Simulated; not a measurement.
**AlN (F-43m): Mo_Al, q = −1**

One charge state (−1) of a substitutional impurity in AlN (F-43m), run in a cell of 54 host atoms with 1 Al taken out and 1 Mo put in.

Main program and level: unnamed code; plane-wave PAW DFT, r2SCAN; relaxation and single points of a defect supercell at fixed charge in a uniform background.

**1. The starting structure**

The cell holds 54 atoms: 26 Al, 27 N and 1 Mo. Cell: a = 9.269 Å, b = 9.269 Å, c = 9.269 Å, α = 60.0°, β = 60.0°, γ = 60.0°. It derives from AlN (space group F-43m). Nearest the centre at fractional (0.333, 0.667, 0.667): Mo35 at 0.00 Å, N34 at 1.89 Å, N30 at 1.89 Å, N18 at 1.89 Å, N36 at 1.89 Å, Al23 at 3.09 Å, Al31 at 3.09 Å, Al5 at 3.09 Å. The cell carries charge −1.

As a file:

```xyz
54
Lattice="0.0000 6.5542 6.5542 6.5542 0.0000 6.5542 6.5542 6.5542 0.0000" Properties=species:S:1:pos:R:3 pbc="T T T"
Al    0.0000    0.0000    0.0000
N     1.0924    1.0924    1.0924
Al    2.1847    2.1847    0.0000
N     3.2771    3.2771    1.0924
Al    4.3695    4.3695    0.0000
N     5.4618    5.4618    1.0924
Al    2.1847    0.0000    2.1847
N     3.2771    1.0924    3.2771
Al    4.3695    2.1847    2.1847
N     5.4618    3.2771    3.2771
Al    6.5542    4.3695    2.1847
N     7.6466    5.4618    3.2771
Al    4.3695    0.0000    4.3695
N     5.4618    1.0924    5.4618
Al    6.5542    2.1847    4.3695
N     7.6466    3.2771    5.4618
Al    8.7389    4.3695    4.3695
N     9.8313    5.4618    5.4618
Al    0.0000    2.1847    2.1847
N     1.0924    3.2771    3.2771
Al    2.1847    4.3695    2.1847
N     3.2771    5.4618    3.2771
Al    4.3695    6.5542    2.1847
N     5.4618    7.6466    3.2771
Al    2.1847    2.1847    4.3695
N     3.2771    3.2771    5.4618
Al    4.3695    4.3695    4.3695
N     5.4618    5.4618    5.4618
Al    6.5542    6.5542    4.3695
N     7.6466    7.6466    5.4618
Al    4.3695    2.1847    6.5542
N     5.4618    3.2771    7.6466
Al    6.5542    4.3695    6.5542
N     7.6466    5.4618    7.6466
Mo    8.7389    6.5542    6.5542
N     9.8313    7.6466    7.6466
Al    0.0000    4.3695    4.3695
N     1.0924    5.4618    5.4618
Al    2.1847    6.5542    4.3695
N     3.2771    7.6466    5.4618
Al    4.3695    8.7389    4.3695
N     5.4618    9.8313    5.4618
Al    2.1847    4.3695    6.5542
N     3.2771    5.4618    7.6466
Al    4.3695    6.5542    6.5542
N     5.4618    7.6466    7.6466
Al    6.5542    8.7389    6.5542
N     7.6466    9.8313    7.6466
Al    4.3695    4.3695    8.7389
N     5.4618    5.4618    9.8313
Al    6.5542    6.5542    8.7389
N     7.6466    7.6466    9.8313
Al    8.7389    8.7389    8.7389
N     9.8313    9.8313    9.8313
```

The host's dielectric constants go in as inputs: 4.64 for the electrons alone, 8.51 with the ions, computed on the host (DFPT, PBEsol, on the r2SCAN cell), and a cell off the functional's own equilibrium shifts the ionic part.

The cell's shortest repeat is 9.3 Å.

**2. Relaxing the atoms, r2SCAN**

Each atom starts 0.05 Å or so off its site in a random direction: a symmetric start keeps its symmetry, and would miss off-centre moves and Jahn–Teller distortions. Forces are taken at one point at (¼, ¼, ¼). The cell holds 1 electron more than the neutral one, with a uniform background that keeps it neutral on the whole.

Input file qm1.relax/input.yaml:

```yaml
crystal:
  lattice:
    - [0.0, 6.55418986, 6.55418986]
    - [6.55418986, 0.0, 6.55418986]
    - [6.55418986, 6.55418986, 0.0]
  atoms:
    - { symbol: Al, position: [0.0, 0.0, 0.0] }
    - { symbol: "N", position: [0.08333333, 0.08333333, 0.08333333] }
    - { symbol: Al, position: [0.0, 0.0, 0.33333333] }
    - { symbol: "N", position: [0.08333333, 0.08333333, 0.41666667] }
    - { symbol: Al, position: [0.0, 0.0, 0.66666667] }
    - { symbol: "N", position: [0.08333333, 0.08333333, 0.75] }
    - { symbol: Al, position: [0.0, 0.33333333, 0.0] }
    - { symbol: "N", position: [0.08333333, 0.41666667, 0.08333333] }
    - { symbol: Al, position: [0.0, 0.33333333, 0.33333333] }
    - { symbol: "N", position: [0.08333333, 0.41666667, 0.41666667] }
    - { symbol: Al, position: [0.0, 0.33333333, 0.66666667] }
    - { symbol: "N", position: [0.08333333, 0.41666667, 0.75] }
    - { symbol: Al, position: [0.0, 0.66666667, 0.0] }
    - { symbol: "N", position: [0.08333333, 0.75, 0.08333333] }
    - { symbol: Al, position: [0.0, 0.66666667, 0.33333333] }
    - { symbol: "N", position: [0.08333333, 0.75, 0.41666667] }
    - { symbol: Al, position: [0.0, 0.66666667, 0.66666667] }
    - { symbol: "N", position: [0.08333333, 0.75, 0.75] }
    - { symbol: Al, position: [0.33333333, 0.0, 0.0] }
    - { symbol: "N", position: [0.41666667, 0.08333333, 0.08333333] }
    - { symbol: Al, position: [0.33333333, 0.0, 0.33333333] }
    - { symbol: "N", position: [0.41666667, 0.08333333, 0.41666667] }
    - { symbol: Al, position: [0.33333333, 0.0, 0.66666667] }
    - { symbol: "N", position: [0.41666667, 0.08333333, 0.75] }
    - { symbol: Al, position: [0.33333333, 0.33333333, 0.0] }
    - { symbol: "N", position: [0.41666667, 0.41666667, 0.08333333] }
    - { symbol: Al, position: [0.33333333, 0.33333333, 0.33333333] }
    - { symbol: "N", position: [0.41666667, 0.41666667, 0.41666667] }
    - { symbol: Al, position: [0.33333333, 0.33333333, 0.66666667] }
    - { symbol: "N", position: [0.41666667, 0.41666667, 0.75] }
    - { symbol: Al, position: [0.33333333, 0.66666667, 0.0] }
    - { symbol: "N", position: [0.41666667, 0.75, 0.08333333] }
    - { symbol: Al, position: [0.33333333, 0.66666667, 0.33333333] }
    - { symbol: "N", position: [0.41666667, 0.75, 0.41666667] }
    - { symbol: Mo, position: [0.33333333, 0.66666667, 0.66666667] }
    - { symbol: "N", position: [0.41666667, 0.75, 0.75] }
    - { symbol: Al, position: [0.66666667, 0.0, 0.0] }
    - { symbol: "N", position: [0.75, 0.08333333, 0.08333333] }
    - { symbol: Al, position: [0.66666667, 0.0, 0.33333333] }
    - { symbol: "N", position: [0.75, 0.08333333, 0.41666667] }
    - { symbol: Al, position: [0.66666667, 0.0, 0.66666667] }
    - { symbol: "N", position: [0.75, 0.08333333, 0.75] }
    - { symbol: Al, position: [0.66666667, 0.33333333, 0.0] }
    - { symbol: "N", position: [0.75, 0.41666667, 0.08333333] }
    - { symbol: Al, position: [0.66666667, 0.33333333, 0.33333333] }
    - { symbol: "N", position: [0.75, 0.41666667, 0.41666667] }
    - { symbol: Al, position: [0.66666667, 0.33333333, 0.66666667] }
    - { symbol: "N", position: [0.75, 0.41666667, 0.75] }
    - { symbol: Al, position: [0.66666667, 0.66666667, 0.0] }
    - { symbol: "N", position: [0.75, 0.75, 0.08333333] }
    - { symbol: Al, position: [0.66666667, 0.66666667, 0.33333333] }
    - { symbol: "N", position: [0.75, 0.75, 0.41666667] }
    - { symbol: Al, position: [0.66666667, 0.66666667, 0.66666667] }
    - { symbol: "N", position: [0.75, 0.75, 0.75] }
  host:
    repeats: [3, 3, 3]
    atoms:
      - { symbol: Al, position: [0.0, 0.0, 0.0] }
      - { symbol: "N", position: [0.25, 0.25, 0.25] }
total_charge: -1
basis:
  ecutwfc: 500
  xc_grid: 2
hamiltonian:
  xc: r2scan
  pseudopotentials: { kind: paw, paw: { folder: soft_1 } }
kpoints:
  mp_grid: { grid: [1, 1, 1], shift: [0.25, 0.25, 0.25] }
scf:
  occupations: { method: fixed }
  max_iter: 60
output:
  forces: true
  charged_corrections:
    epsilon: 4.64
    static_epsilon: 8.51
    defect_position: [0.333333, 0.666667, 0.666667]
relax:
  f_tol: 0.02
  max_steps: 80
  random_displacement: { amplitude: 0.05, seed: 8512 }
checkpoint:
  write: "../qm1.relax.run"
  compress: false
  write_wavefunctions: true
  write_every: 100000
```

Command:

```
dft run input.yaml --threads 4 --pin off --max-ram 7536MiB --backend cpu --events-out ev --progress --plain --runs-dir out
```

Numbers of over 12 decimals in the logs are rounded to 6 here.

The program printed:

```text
[... repeated set-up lines and file paths are left out, and long positions are rounded to six places ...]
Engine: dft, aarch64-unknown-linux-gnu
Pseudopotentials: kind: paw
Pseudopotential: Al, paw, valence charge 3, recommended cutoff 500 eV (meta_gga), soft_1/Al.paw
Pseudopotential: N, paw, valence charge 5, recommended cutoff 500 eV (meta_gga), soft_1/N.paw
Pseudopotential: Mo, paw, valence charge 14, recommended cutoff 500 eV (meta_gga), soft_1/Mo.paw
Functional definition: r2SCAN
  parameter k0 = 0.174
  parameter k1 = 0.065
  parameter a1 = 4.9479
  exchange = r2scan_x(k0 = k0, k1 = k1, a1 = a1)
  correlation = r2scan_c
Crystal: 54 atoms, lattice volume = 563.102 Å³
Basis set: ecut = 500 eV, 14331 PW (Γ), exchange–correlation on 144×144×144 points (8 copies of the dense FFT grid, shifted against one another)
Bands: 168, of which v1, the nominal top of the filled ones, is band 114 counted from 1 (113 counted from 0)
Symmetry: 1 space group operations
k-points: 1
Non-local potential: Al, projectors of the file, l = 0: 2, l = 1: 2, l = 2: 1
Non-local potential: N, projectors of the file, l = 0: 2, l = 1: 2, l = 2: 1
Non-local potential: Mo, projectors of the file, l = 0: 3, l = 1: 2, l = 2: 2, l = 3: 1
PAW form: soft (Blöchl's): semilocal exchange-correlation on the pseudo side does not see the compensation charge
PAW frozen core: Al, regenerated for the run's functional (the file was generated under x = pbe(κ = 0.804, μ = 0.219515), c = pbe(β = 0.066725))
PAW frozen core: N, regenerated for the run's functional (the file was generated under x = pbe(κ = 0.804, μ = 0.219515), c = pbe(β = 0.066725))
PAW frozen core: Mo, regenerated for the run's functional (the file was generated under x = pbe(κ = 0.804, μ = 0.219515), c = pbe(β = 0.066725))
PAW one-centre angular grid: Al, 302 points (default); XC on 160 Gauss nodes
PAW one-centre angular grid: N, 302 points (default); XC on 160 Gauss nodes
PAW one-centre angular grid: Mo, 590 points (default); XC on 160 Gauss nodes
Initial density: superposition of atomic densities (chi_scale 0.1, normalization cell, long waves kept (reshape's long-wave potential 0.05 eV rms))
Initial wavefunctions: pseudopotential atomic-orbital guess
Functional: x = r2scan, c = r2scan; τ floored in thin density (d = 2e-4 eV/Å³)
SCF iter   1: F=—  HF=-29498.634363 eV  |F-HF|=—  |Δ(HF+E_count)|=         —  Δρ=1.35e-1  dr2=1.34e2  dr2_τ=1.51e1  ethr=3.10e-3  ⟨swp⟩=5.0  Hψ=544  notcnv=0  defer=50
preconditioner: auto → Resta (q_TF=auto, 2.347 Å⁻¹)  ε∞=3.4  [insulator: Δε(μ)=0.034 eV  Ē_g=14.932 eV  n_scr=112 (ndim 8)  ℏωp=23.2 eV  f_vac=0.000  ε∞_Penn≈3.4]
SCF iter   2: F=—  HF=-29474.617496 eV  |F-HF|=—  |Δ(HF+E_count)|=    2.40e1  Δρ=6.51e-2  dr2=3.51e1  dr2_τ=5.64e0  ethr=3.10e-3  ⟨swp⟩=3.0  Hψ=302  notcnv=0  defer=51
SCF iter   3: F=—  HF=-29473.651906 eV  |F-HF|=—  |Δ(HF+E_count)|=   9.66e-1  Δρ=4.68e-2  dr2=2.51e1  dr2_τ=2.46e0  ethr=3.10e-3  ⟨swp⟩=3.0  Hψ=304  notcnv=0  defer=52
SCF iter   4: F=—  HF=-29473.429134 eV  |F-HF|=—  |Δ(HF+E_count)|=   2.23e-1  Δρ=2.92e-2  dr2=7.15e0  dr2_τ=3.44e-1  ethr=3.10e-3  ⟨swp⟩=3.0  Hψ=295  notcnv=0  defer=50
SCF iter   5: F=—  HF=-29472.952607 eV  |F-HF|=—  |Δ(HF+E_count)|=   4.77e-1  Δρ=8.04e-3  dr2=2.67e-1  dr2_τ=2.73e-2  ethr=3.10e-3  ⟨swp⟩=2.0  Hψ=182  notcnv=0  defer=50
SCF iter   6: F=—  HF=-29472.984178 eV  |F-HF|=—  |Δ(HF+E_count)|=   3.16e-2  Δρ=2.85e-3  dr2=7.37e-2  dr2_τ=6.85e-3  ethr=1.17e-4  ⟨swp⟩=2.0  Hψ=225  notcnv=0  defer=51
SCF iter   7: F=—  HF=-29472.986895 eV  |F-HF|=—  |Δ(HF+E_count)|=   2.72e-3  Δρ=7.54e-4  dr2=2.86e-3  dr2_τ=3.07e-4  ethr=3.23e-5  ⟨swp⟩=2.0  Hψ=169  notcnv=0  defer=52
SCF iter   8: F=—  HF=-29472.987750 eV  |F-HF|=—  |Δ(HF+E_count)|=   8.55e-4  Δρ=3.24e-4  dr2=6.80e-4  dr2_τ=6.22e-5  ethr=1.25e-6  ⟨swp⟩=2.0  Hψ=206  notcnv=0  defer=52
SCF iter   9: F=—  HF=-29472.987858 eV  |F-HF|=—  |Δ(HF+E_count)|=   1.07e-4  Δρ=9.18e-5  dr2=4.71e-5  dr2_τ=6.92e-6  ethr=2.98e-7  ⟨swp⟩=2.0  Hψ=219  notcnv=0  defer=52
SCF iter  10: F=—  HF=-29472.987876 eV  |F-HF|=—  |Δ(HF+E_count)|=   1.87e-5  Δρ=3.73e-5  dr2=1.73e-5  dr2_τ=7.69e-7  ethr=4.39e-9  ⟨swp⟩=4.0  Hψ=482  notcnv=0
SCF iter  11: F=-29472.987877 eV  HF=-29472.987877 eV  |F-HF|=1.37e-7  |Δ(HF+E_count)|=   1.25e-6  Δρ=9.20e-6  dr2=5.62e-7  dr2_τ=5.99e-8  ethr=4.39e-9  ⟨swp⟩=4.0  Hψ=401  notcnv=0
SCF 1 converged in 11 iterations: F = -29472.987877 eV  dr2 = 5.62e-7
  greatest PAW one-centre occupation: 1.000 electrons in one spin orbital (limit 2), on the Mo atom at site 34 (counted from 0), in its partial waves of l = 0
relax step   1: F+E_penalty+E_count = -29472.98787736 eV  Δ(F+E_penalty+E_count) = +0.000e0 eV  max|allowed force component| = 2.813e0 eV/Å  Δτ_max = 0.0000 Å  (11 SCF iters, dr2 threshold 1.00e-5 eV, accepted)
[... the SCF cycles and remarks between the steps are left out from here to the last step ...]
relax step   2: F+E_penalty+E_count = -29474.81141280 eV  Δ(F+E_penalty+E_count) = -1.824e0 eV  max|allowed force component| = 1.338e0 eV/Å  Δτ_max = 0.1054 Å  (7 SCF iters, dr2 threshold 1.00e-4 eV, accepted)
relax step   3: F+E_penalty+E_count = -29475.49384364 eV  Δ(F+E_penalty+E_count) = -6.824e-1 eV  max|allowed force component| = 1.327e0 eV/Å  Δτ_max = 0.2000 Å  (7 SCF iters, dr2 threshold 1.00e-4 eV, accepted)
relax step   4: F+E_penalty+E_count = -29475.80203551 eV  Δ(F+E_penalty+E_count) = -3.082e-1 eV  max|allowed force component| = 4.980e-1 eV/Å  Δτ_max = 0.2000 Å  (8 SCF iters, dr2 threshold 1.00e-4 eV, accepted)
relax step   5: F+E_penalty+E_count = -29475.89139437 eV  Δ(F+E_penalty+E_count) = -8.936e-2 eV  max|allowed force component| = 7.082e-1 eV/Å  Δτ_max = 0.0469 Å  (6 SCF iters, dr2 threshold 3.49e-5 eV, accepted)
relax step   6: F+E_penalty+E_count = -29475.87354693 eV  Δ(F+E_penalty+E_count) = +1.785e-2 eV  max|allowed force component| = 8.087e-1 eV/Å  Δτ_max = 0.1123 Å  (7 SCF iters, dr2 threshold 7.07e-5 eV, rejected (line search))
relax step   7: F+E_penalty+E_count = -29475.96756234 eV  Δ(F+E_penalty+E_count) = -7.617e-2 eV  max|allowed force component| = 4.552e-1 eV/Å  Δτ_max = 0.0541 Å  (9 SCF iters, accepted)
relax step   8: F+E_penalty+E_count = -29475.98234803 eV  Δ(F+E_penalty+E_count) = -1.479e-2 eV  max|allowed force component| = 1.876e-1 eV/Å  Δτ_max = 0.0399 Å  (6 SCF iters, dr2 threshold 8.56e-5 eV, accepted)
relax step   9: F+E_penalty+E_count = -29475.99005842 eV  Δ(F+E_penalty+E_count) = -7.710e-3 eV  max|allowed force component| = 6.562e-2 eV/Å  Δτ_max = 0.0130 Å  (5 SCF iters, dr2 threshold 5.98e-6 eV, accepted)
relax step  10: F+E_penalty+E_count = -29475.99133735 eV  Δ(F+E_penalty+E_count) = -1.279e-3 eV  max|allowed force component| = 2.744e-2 eV/Å  Δτ_max = 0.0106 Å  (6 SCF iters, dr2 threshold 5.27e-7 eV, accepted)
SCF iter   1: F=—  HF=-29475.991641 eV  |F-HF|=—  |Δ(HF+E_count)|=         —  Δρ=1.78e-4  dr2=1.67e-4  dr2_τ=2.91e-4  ethr=4.18e-7  ⟨swp⟩=4.0  Hψ=330  notcnv=0  defer=52
SCF iter   2: F=—  HF=-29475.991658 eV  |F-HF|=—  |Δ(HF+E_count)|=   1.66e-5  Δρ=8.01e-5  dr2=3.99e-5  dr2_τ=4.31e-6  ethr=7.34e-8  ⟨swp⟩=2.0  Hψ=290  notcnv=0  defer=47
SCF iter   3: F=—  HF=-29475.991408 eV  |F-HF|=—  |Δ(HF+E_count)|=   2.50e-4  Δρ=5.57e-5  dr2=2.10e-5  dr2_τ=2.01e-6  ethr=1.75e-8  ⟨swp⟩=2.0  Hψ=234  notcnv=0  defer=47
SCF iter   4: F=—  HF=-29475.991406 eV  |F-HF|=—  |Δ(HF+E_count)|=   1.39e-6  Δρ=1.34e-5  dr2=1.06e-6  dr2_τ=1.58e-7  ethr=9.21e-9  ⟨swp⟩=2.0  Hψ=234  notcnv=0  defer=47
SCF iter   5: F=—  HF=-29475.991407 eV  |F-HF|=—  |Δ(HF+E_count)|=   1.13e-7  Δρ=5.03e-6  dr2=1.25e-7  dr2_τ=1.01e-8  ethr=4.63e-10  ⟨swp⟩=2.0  Hψ=234  notcnv=0  defer=47
SCF iter   6: F=-29475.991407 eV  HF=-29475.991407 eV  |F-HF|=4.90e-9  |Δ(HF+E_count)|=   3.49e-8  Δρ=1.66e-6  dr2=1.40e-8  dr2_τ=2.76e-9  ethr=4.39e-11  ⟨swp⟩=4.0  Hψ=446  notcnv=0
SCF 11 converged in 6 iterations: F = -29475.991407 eV  dr2 = 1.40e-8
relax step  11: F+E_penalty+E_count = -29475.99140656 eV  Δ(F+E_penalty+E_count) = -6.921e-5 eV  max|allowed force component| = 5.926e-3 eV/Å  Δτ_max = 0.0015 Å  (6 SCF iters, accepted)
NSCF: frozen V_eff on 1 k-points
the band table was solved once a step of the walk had ended and its energy, with any forces and stress, was formed, with the checks that follow a solve (954 applications of the Hamiltonian). They found nothing against the state; [...]
iter 1 solved again at ethr=6.15e-12 eV; its pass at ethr=3.10e-3 eV (dr2=1.40e-8 eV) is discarded
SCF iter   1: F=—  HF=-29475.991407 eV  |F-HF|=—  |Δ(HF+E_count)|=         —  Δρ=1.66e-6  dr2=1.40e-8  dr2_τ=2.75e-9  ethr=6.15e-12  ⟨swp⟩=1.0  Hψ=470  notcnv=0
SCF iter   2: F=-29475.991407 eV  HF=-29475.991407 eV  |F-HF|=1.24e-9  |Δ(HF+E_count)|=  2.26e-10  Δρ=7.13e-7  dr2=2.29e-9  dr2_τ=3.97e-10  ethr=6.14e-12  ⟨swp⟩=3.0  Hψ=395  notcnv=0
SCF 12 converged in 2 iterations: F = -29475.991407 eV  dr2 = 2.29e-9
NSCF: frozen V_eff on 1 k-points
the band table was solved once a step of the walk had ended and its energy, with any forces and stress, was formed, with the checks that follow a solve (653 applications of the Hamiltonian). They found nothing against the state; [...]
SCF converged after 2 iterations
Free energy (F): -29475.991407 eV
Harris-Foulkes:  -29475.991407 eV  (|F-HF|=1.24e-9)
Internal energy: -29475.991407 eV  (E = F + TS)
E sigma→0 (E₀):  -29475.991407 eV
Fermi energy:    10.387773 eV
--- Per-component energies (eV) ---
  E_band       = 162.998828
  E_kinetic    = 4687.150686
  E_local      = -7359.394547  (includes V_loc(G=0)·N_el)
  E_nonlocal   = 1322.002974
  E_hartree    = 2781.851148
  E_xc         = -2744.736353
  E_vxc        = -3408.904032  (∫ρ·V_xc dr)
  E_paw        = -19091.650073  (= ΣΔE_a)
  E_vpaw       = -826.706770  (= ΣTr[D̂ρ^β])
  E_aug_tail   = -0.000119  (compensation charges beyond the density's cutoff)
  E_vtau       = 185.148257  (kinetic-family band-sum trace: ∫τ·v_τ [+ j·A + Jᵃ·Aᵃ] dr)
  E_ewald      = -9068.632861
  E_core_change = -2.582261  (= ΣΔE_core)
  E_smearing   = -0.000000  (= −TS)
  E_closure    = -0.000000  (closes the sum)
  E_deformation_potential = -17.554329  (in the stress; not in F)
  Σ components = -29475.991407   (vs F -29475.991407, Δ=0.00e0)
--- Forces (eV/Å), atoms counted from 1 ---
  atom   1  Al     0.00071167    -0.00249678     0.00467874
  atom   2  N     -0.00085390     0.00001177     0.00056067
  [... 2 atoms left out ...]
  atom   5  Al     0.00105728     0.00078277     0.00190965
  [... 7 atoms left out ...]
  atom  13  Al     0.00053738    -0.00124025    -0.00000700
  [... 4 atoms left out ...]
  atom  18  N      0.00102391     0.00213764    -0.00035464
  [... 4 atoms left out ...]
  atom  23  Al     0.00358039    -0.00015320    -0.00445043
  [... 6 atoms left out ...]
  atom  30  N      0.00124471     0.00117783    -0.00090614
  atom  31  Al    -0.00200868     0.00054337     0.00050531
  [... 2 atoms left out ...]
  atom  34  N      0.00073735    -0.00112846     0.00060923
  atom  35  Mo     0.00388693    -0.00023920     0.00092969
  atom  36  N     -0.00328491     0.00014031    -0.00251312
  [... 16 atoms left out ...]
  atom  53  Al     0.00471600     0.00561877    -0.00530415
  [... 1 atom left out ...]
  max |Σ_I F_I| component: 3.43e-2 eV/Å
--- Charged-cell corrections in eV (Makov–Payne, q = -1.000 e, ε = 8.510) ---
  F (periodic)     = -29475.991407  (uncorrected; the corrections below are reported, never added to it)
  E_corr1          = +0.295917  (monopole, q²α_M/2εL)
  F Makov-Payne    = -29475.695490  (F + E_corr1; no measured alignment; for a localised charge, not one spread in a band: unchecked)
  no potential alignment in this run, which stands beside a crystal: run the host's input off dft write-host-input, and read the two finished runs by dft place-levels (neither reads a slab, a wire or a sheet, whose cell leaves a vacuum)
--- Band table (eV) ---
  k-point 0: bands = ["-52.6393", "-26.8197", "-26.0981", "-25.5607", [... 160 left out ...] "18.3504", "18.4424", "18.4832", "18.5350"]
--- Relaxed structure (11 steps of the walk, 10 accepted, 0 SCFs on fresh bases) ---
  F+E_penalty+E_count = -29475.99140656 eV   max|allowed force component| = 5.926e-3 eV/Å
  atoms:
    - { symbol: Al, position: [-0.000709, 0.001423, -0.000645] }
    - { symbol: N, position: [0.083431, 0.085148, 0.081908] }
    [... 2 atoms left out ...]
    - { symbol: Al, position: [-0.000348, 0.001942, 0.662613] }
    [... 7 atoms left out ...]
    - { symbol: Al, position: [0.011587, 0.666415, -0.007327] }
    [... 4 atoms left out ...]
    - { symbol: N, position: [0.066937, 0.759408, 0.745637] }
    [... 4 atoms left out ...]
    - { symbol: Al, position: [0.335767, 0.000890, 0.662877] }
    [... 6 atoms left out ...]
    - { symbol: N, position: [0.427864, 0.381225, 0.763267] }
    - { symbol: Al, position: [0.328852, 0.665334, -0.008275] }
    [... 2 atoms left out ...]
    - { symbol: N, position: [0.413282, 0.765772, 0.406375] }
    - { symbol: Mo, position: [0.333724, 0.625007, 0.707056] }
    - { symbol: N, position: [0.428543, 0.758965, 0.745859] }
    [... 16 atoms left out ...]
    - { symbol: Al, position: [0.670064, 0.668955, 0.661506] }
    [... 1 atom left out ...]
```

Run time: 95 s. Hardware: 4 threads of Arm Neoverse V1, shared host; peak memory 1.2 GiB; 6.1 min of CPU time.

Relaxation path:

| step | energy less that of the first step (eV) | largest force component (eV/Å) |
| --- | --- | --- |
| 1 | 0.0000 | 2.8130 |
| 2 | -1.8235 | 1.3383 |
| 3 | -2.5060 | 1.3266 |
| 4 | -2.8142 | 0.4980 |
| 5 | -2.9035 | 0.7082 |
| 6 | -2.8857 | 0.8087 |
| 7 | -2.9797 | 0.4552 |
| 8 | -2.9945 | 0.1876 |
| 9 | -3.0022 | 0.0656 |
| 10 | -3.0035 | 0.0274 |
| 11 | -3.0035 | 0.0059 |

Relaxation step 6 was tried and not accepted.

The atoms that moved most (Å, from the sites as typed, ahead of the random displacement, the mean shift of all atoms taken out):

| atom | dx | dy | dz | length |
| --- | --- | --- | --- | --- |
| Mo35 | -0.010 | 0.267 | -0.269 | 0.379 |
| N30 | -0.147 | 0.160 | -0.158 | 0.268 |
| N36 | 0.030 | 0.050 | 0.138 | 0.150 |
| N18 | 0.031 | -0.137 | -0.045 | 0.147 |
| N34 | 0.034 | -0.090 | 0.082 | 0.127 |
| Al31 | -0.065 | -0.084 | -0.037 | 0.112 |
| Al25 | 0.082 | 0.053 | -0.051 | 0.110 |
| Al13 | -0.051 | 0.027 | 0.076 | 0.095 |

The largest force component ends at 0.0059 eV/Å, within the tolerance of 0.02 eV/Å. The energy fell by 3.00 eV, counted from the randomly displaced start.

Neighbours of Mo35 at the end:

| atom | distance (Å) |
| --- | --- |
| N30 | 1.856 |
| N18 | 2.068 |
| N36 | 2.073 |
| N34 | 2.299 |
| Al25 | 2.785 |
| Al31 | 2.820 |
| Al13 | 2.835 |
| Al47 | 2.979 |
| Al29 | 2.988 |

(Continued in part 2 of 2.)

[Logs are printed without paths, hosts, clocks, repeated set-up lines and the standing remarks that a program may print on its own settings, such as how far it seeks lower states.]

[Hosts, paths, dates, database ids (printed as entryN), source tags and the programs' standing remarks are cut or masked in the printed files.]

[A defect's name tells the site on which it was built; relaxed atoms can leave that site.]

[For some hosts the program warned that the k-mesh of the response run may be too coarse for force constants and the static dielectric constant; such warnings are not shown here.]
